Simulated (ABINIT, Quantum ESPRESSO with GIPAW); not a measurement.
# Shielding of ¹³³Cs in CsI from the orbital moment induced by a nuclear dipole

I want to use the converse method on caesium compounds whose NMR lines need assigning. CsI is a good first trial: it is a wide-gap salt, and the Cs nucleus sits at a cubic site with eight iodine neighbours from 3.95 Å. The method puts a magnetic dipole on the nucleus, applies no external field, and reads off the orbital moment of the electrons. I check here that this moment does give the shielding, add up its terms by hand, and compare the sum with a direct linear-response calculation.

## One energy, two derivatives

I start from the part of the energy that is linear in both the external field B and the nuclear moment m:

E = −m·(1 − σ)·B

Differentiating with respect to m gives the field that the nucleus feels:

−∂E/∂m = (1 − σ)B, so B_ind = −σB

This is the direct view: B drives currents, and their field at the nucleus is B_ind. Differentiating with respect to B instead gives the total moment:

−∂E/∂B = m − σᵀm, so M_orb = −σᵀm

The first part is the nuclear moment itself, so the electrons carry the rest. The mixed second derivative is the same in either order, so both views contain the same tensor σ.

In a crystal the dipole is repeated in every cell. I accept this because the response is linear: the moments induced by the separate dipoles add, and the moment per cell is that of one dipole in an infinite crystal. What a larger supercell would do for an isolated dipole, a denser k mesh does here.

M_orb cannot be taken as a plain average of r × v, because position is ill defined for Bloch states. The modern theory of orbital magnetisation replaces it by a k-space formula with Berry-phase terms. The form used here needs vanishing Chern numbers. Time-reversal symmetry ensures that without the dipole, and a weak dipole cannot change an integer while the gap stays open.

In general three dipole directions give the tensor of one nucleus, whereas three field directions in the direct method give all nuclei. At this cubic site σ is isotropic, so one dipole direction is enough.

## The terms

Each contribution to M_orb is expressed as a shielding, that is, divided by −m. The core shells are frozen and spherical, and enter through the Lamb term. The starting structure for one or more of the runs came from the Crystallography Open Database.

| quantity | symbol | value | unit | origin |
| --- | --- | --- | --- | --- |
| Berry-phase term, conduction-conduction part, as shielding along the dipole | t_1 | 4883.3 | ppm | computed [1] |
| Berry-phase term, first valence-valence part, as shielding along the dipole | t_2 | 1121.2 | ppm | computed [1] |
| second valence-valence part, as shielding along the dipole | t_3 | −15.597 | ppm | computed [1] |
| non-local term, as shielding along the dipole | t_4 | −6581.6 | ppm | computed [1] |
| on-site angular momentum term, as shielding along the dipole | t_5 | −99.274 | ppm | computed [1] |
| on-site diamagnetic term, as shielding along the dipole | t_6 | 5.218 | ppm | computed [1] |
| core (Lamb) term, as shielding along the dipole | t_7 | 5984.8 | ppm | computed [1] |
| g factor of ¹³³Cs | g_N | 0.73772 | – | tabulated nuclear g factor |
| magnetic field | B_0 | 11.75 | T | chosen condition |

[1] Computed: ABINIT, PBE, k mesh 6×6×6, PAW, orbital magnetisation with a nuclear dipole, non-relativistic dipole terms.

Constants: h = 6.6261×10⁻³⁴ J s; μ_N = 5.0508×10⁻²⁷ J/T.

First I add the itinerant terms, the three Berry-phase parts and the non-local one:

σ_it = t₁ + t₂ + t₃ + t₄ = 4883.3 + 1121.2 − 15.597 − 6581.6 = −592.7 ppm

The on-site valence terms give

σ_on = t₅ + t₆ = −99.274 + 5.218 = −94.06 ppm

and the whole valence shielding is

σ_val = σ_it + σ_on = −592.7 − 94.06 = −686.8 ppm

The negative sign means that the valence electrons strengthen the field at the nucleus. With the core added,

σ = σ_val + t₇ = −686.8 + 5984.8 = 5298.0 ppm

The electrons thus take up a moment of about half a percent of the nuclear one, pointing against it.

The valence sum is a small remainder of large terms:

R = |t₄/σ_val| = 6581.6/686.8 = 9.6

I read no physics into the separate terms, since the split depends on gauge and dataset. R only tells me how exposed this sum is to numerical error.

## In a magnet of 11.75 T

The induced field at the nucleus is

B_ind = −σB₀ = −5298.0×10⁻⁶ × 11.75 T = −62.3 mT

Neighbouring levels of the bare nucleus are |g_N|μ_N B₀ apart, so its resonance lies at

ν₀ = |g_N|μ_N B₀/h = 0.73772 × 5.0508×10⁻²⁷ J/T × 11.75 T / (6.6261×10⁻³⁴ J s) = 6.607×10⁷ Hz

and the shielding lowers it by

Δν = σν₀ = 5298.0×10⁻⁶ × 6.607×10⁷ Hz = 350 kHz

An ordinary spectrum does not show this lowering, because it compares one compound with another and the core part cancels.

## Against direct linear response

The reference is also a computed value: a GIPAW calculation with the same functional, PBE, in which the external field is the perturbation.

| quantity | by hand | reference | unit | hand value less reference |
| --- | --- | --- | --- | --- |
| total shielding along the dipole | 5298.0 | 5303.3 (a) | ppm | −5.3 (−0.1 %) |
| core term | 5984.8 | 5984.7 (b) | ppm | +0.10 (+0.0 %) |
| valence shielding | −686.8 | −681.4 (c) | ppm | −5.4 |

(a) Full calculation: Quantum ESPRESSO with GIPAW, PBE, k mesh 5×5×5, GIPAW linear response, without the macroscopic shape term, scalar-relativistic, positions as given in the measured cell.

(b) Full calculation: Quantum ESPRESSO with GIPAW, PBE, k mesh 5×5×5, GIPAW linear response, without the macroscopic shape term, scalar-relativistic, positions as given in the measured cell, core part.

(c) Full calculation: Quantum ESPRESSO with GIPAW, PBE, k mesh 5×5×5, GIPAW linear response, without the macroscopic shape term, scalar-relativistic, positions as given in the measured cell, total less core part.

The agreement of the totals flatters the test, because the core term dominates both. The core terms agree within the rounding of the table, so the valence parts can be compared like for like. There the converse result is about 5 ppm more negative, a little under 1 % of the valence shielding. For two programs with different datasets I count this as agreement, and the equality of the two views holds in practice.

The remainder could come from either side. Geometry is ruled out, since symmetry fixes both atomic positions and the two runs use the same cell edge. The k meshes are similar, and in a wide-gap insulator I expect their effect to be small. The plane-wave cutoffs differ more: 19 Ha, or 38 Ry, in the converse run against 55 Ry in the reference. My main suspicion, a conjecture, is the completeness of the partial waves near the nucleus, where the paramagnetic response of a heavy atom is most sensitive.

The test is blind to errors that both calculations share. Both use PBE, and neither includes spin–orbit coupling. Both also omit the uniform part of the induced field, which depends on the sample's shape and is roughly 10 ppm in ionic salts. That cancels between the two calculations, but it would matter against a measurement.

## What limits the number

σ is a plain sum, so an error in any term passes into it at full size.

For the absolute shielding the core term is the weakest input. It uses a non-relativistic dipole coupling, while for caesium (Zα)² is roughly 0.16, so corrections of hundreds of ppm are plausible. Each 1 % on t₇ moves σ by about 60 ppm.

For shifts between compounds the core largely drops out, and the cancelling valence terms set the limit. An error of 0.1 % in t₄ alone would move σ by about 7 ppm, more than the whole difference from the reference. Errors in the separate terms may partly compensate, so I would judge convergence by σ_val and not term by term.

Measured cost of this study's runs, whether or not they are used above (PBE, CsI, 2 atoms), on shared hosts:

| program | run | k-mesh | cutoff | hardware | wall time |
| --- | --- | --- | --- | --- | --- |
| Quantum ESPRESSO's pw.x | SCF | 5×5×5 | 55 Ry | 8 MPI ranks of Arm Neoverse N1 | 11 s |
| Quantum ESPRESSO's gipaw.x | NMR shieldings | 5×5×5 | 55 Ry | 8 MPI ranks of Arm Neoverse N1 | 43 s |

Each time is that of one step. Some steps read the files of earlier runs, which need not all be listed here.

[This study's Quantum ESPRESSO runs used a patched development version (8.0dev).]
